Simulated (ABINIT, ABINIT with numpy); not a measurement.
# Zero-point renormalisation of the gap of SiC (scaled on purpose to 0.92 of the tabulated volume) by perturbation theory, part 3 of 3

How far do phonons shift the band edges of SiC (scaled on purpose to 0.92 of the tabulated volume), and how fast does the sum over wavevectors converge?

ABINIT 10.8.3; DFT PBE, scalar-relativistic, plane waves, PseudoDojo norm-conserving pseudopotentials.

So far. Step 9 (Self-energy, k-mesh 24×24×24, fine mesh 24×24×24): On the mass shell the zero-point shift moves by +2 meV from the mesh before.

**10. Self-energy on 24×24×24, no Fröhlich term, k-mesh 24×24×24, fine mesh 24×24×24 (continued)**

Bands 1 to 4 are filled; E_QP and Z are left blank where the level sits near a pole and the linearised equation fails. Self energy, by row:

```
T (K)   k1   k2  k3  band  E_KS (eV)  E_QP (eV)  E_QP - E_KS (eV)  Re Sigma(E_KS) (eV)  Im Sigma(E_KS) (eV)      Z  Fan-Migdal (eV)  Debye-Waller (eV)
    0    0    0   0     2      7.684      7.768             0.084                0.105               -0.003  0.797           -1.295                1.4
    0    0    0   0     3      7.684      7.768             0.084                0.105               -0.003  0.797           -1.295                1.4
    0    0    0   0     4      7.684      7.768             0.084                0.105               -0.003  0.797           -1.295                1.4
    0    0    0   0     5      14.89      14.76            -0.131                -0.16               -0.059  0.818           -0.403              0.243
  300    0    0   0     2      7.684       7.78             0.096                0.126               -0.007  0.763           -1.779              1.905
  300    0    0   0     3      7.684       7.78             0.096                0.126               -0.007  0.763           -1.779              1.905
  300    0    0   0     4      7.684       7.78             0.096                0.126               -0.007  0.763           -1.779              1.905
  300    0    0   0     5      14.89      14.78            -0.111               -0.194               -0.078  0.572           -0.523              0.329
  600    0    0   0     2      7.684      7.806             0.122                0.177               -0.019  0.687           -2.772              2.949
  600    0    0   0     3      7.684      7.806             0.122                0.177               -0.019  0.687           -2.772              2.949
  600    0    0   0     4      7.684      7.806             0.122                0.177               -0.019  0.687           -2.772              2.949
  600    0    0   0     5      14.89          -                 -               -0.278               -0.123      -           -0.785              0.508
    0  0.5  0.5   0     3      4.329          -                 -                0.039               -0.074      -           -0.824              0.863
    0  0.5  0.5   0     4      4.329          -                 -                0.039               -0.074      -           -0.824              0.863
    0  0.5  0.5   0     5      8.966      8.924            -0.043               -0.046               -0.001  0.929           -0.116               0.07
  300  0.5  0.5   0     3      4.329          -                 -                0.043               -0.089      -           -1.135              1.177
  300  0.5  0.5   0     4      4.329          -                 -                0.043               -0.089      -           -1.135              1.177
  300  0.5  0.5   0     5      8.966      8.918            -0.048               -0.053               -0.001  0.908           -0.159              0.105
  600  0.5  0.5   0     3      4.329          -                 -                0.049               -0.127      -           -1.778              1.826
  600  0.5  0.5   0     4      4.329          -                 -                0.049               -0.127      -           -1.778              1.826
  600  0.5  0.5   0     5      8.966      8.904            -0.062                -0.08               -0.005  0.778           -0.254              0.174
```

Non-adiabatic Allen-Heine-Cardona theory, fixed cell. Table of shift of the fundamental gap, on the mass shell by temperature:

```
temperature (K)  shift of the fundamental gap, on the mass shell (meV)
              0                                                   -151
            100                                                   -153
            200                                                   -162
            300                                                   -179
            400                                                   -201
            500                                                   -227
            600                                                   -257
            700                                                   -288
            800                                                   -321
```

This run: without the analytic Froehlich term at the zone centre.

The two runs compared:

```
                                      quantity  this run  reference run on the same mesh  difference
      zero-point shift on the mass shell (meV)      -151                            -177          26
   valence shift (meV, on the mass shell, 0 K)       105                             118         -13
conduction shift (meV, on the mass shell, 0 K)       -46                             -59          13
                      gap shift at 300 K (meV)      -179                            -205          26
```

One result that differs is the conduction shift, -46 meV, on the mass shell, 0 K against -59 meV, on the mass shell, 0 K.

**11. Convergence with the mesh**

This step: DFT PBE, scalar-relativistic, plane waves, PseudoDojo norm-conserving pseudopotentials (ABINIT with numpy post-processing).

Hardware: a CPU of Intel Xeon at 2.80GHz (Skylake/Cascade Lake), shared host.

Fundamental gap on each mesh; potentials interpolated from the coarse mesh. Series, by row:

```
mesh of the sum  Kohn-Sham gap (eV)  zero-point shift, linearised quasiparticle equation (meV)  zero-point shift on the mass shell (meV)  the same without the Froehlich term at the zone centre (meV)  shift at 300 K on the mass shell (meV)  CPU time with the phonons (s)
          4x4x4               1.282                                                       -214                                      -281                                                          -143                                    -298                           8384
          8x8x8               1.282                                                       -177                                      -200                                                          -126                                    -224                           8453
       16x16x16               1.282                                                       -154                                      -179                                                          -142                                    -205                           8799
       24x24x24               1.282                                                       -148                                      -177                                                          -151                                    -205                           9489
```

**12. Summary of results**

```yaml
kohn_sham_gap: 1.28 eV
zero_point_shift_of_the_gap_4x4x4_wavevectors: -281 meV on the mass shell, -214 meV linearised
zero_point_shift_of_the_gap_8x8x8_wavevectors: -200 meV on the mass shell, -177 meV linearised
zero_point_shift_of_the_gap_16x16x16_wavevectors: -179 meV on the mass shell, -154 meV linearised
zero_point_shift_of_the_gap_24x24x24_wavevectors: -177 meV on the mass shell, -148 meV linearised
shift_at_300_k_densest_mesh: -205 meV
```

**Reading.** Zero-point motion shifts the gap of SiC (scaled on purpose to 0.92 of the tabulated volume) by -177 meV on the densest mesh, 14 % of the Kohn–Sham gap, and heating to 300 K adds -28 meV. The cell is of space group F-43m, at a pressure of 25 GPa at this level. On the densest mesh the valence top moves by +118 meV and the conduction bottom by -59 meV at 0 K. The last refinement of the mesh changed the shift by +2 meV, which is small against the shift. The Fröhlich pole makes the plain sum converge as a + b/N at large N. The last two meshes, N = 16 and 24, extrapolate to a = -169 meV, against -177 meV with the analytic term on the densest mesh; coarser meshes do not yet follow the law. Without the analytic Fröhlich term at the zone centre the densest mesh gives -151 meV against -177 meV with it. The difference is the size of the analytic term on this mesh. Thermal expansion and anharmonic terms are left out, and cutoffs and meshes are modest. On the mass shell means the self-energy taken at the Kohn–Sham level; linearised means that value times the weight Z.

[Launcher and loader lines and one remark on files are left out of these logs.]

[Logs are printed without paths, hosts, clocks, repeated set-up lines and the standing remarks that a program may print on its own settings, such as how far it seeks lower states.]

[Hosts, paths, dates, database ids (printed as entryN), source tags and the programs' standing remarks are cut or masked in the printed files.]
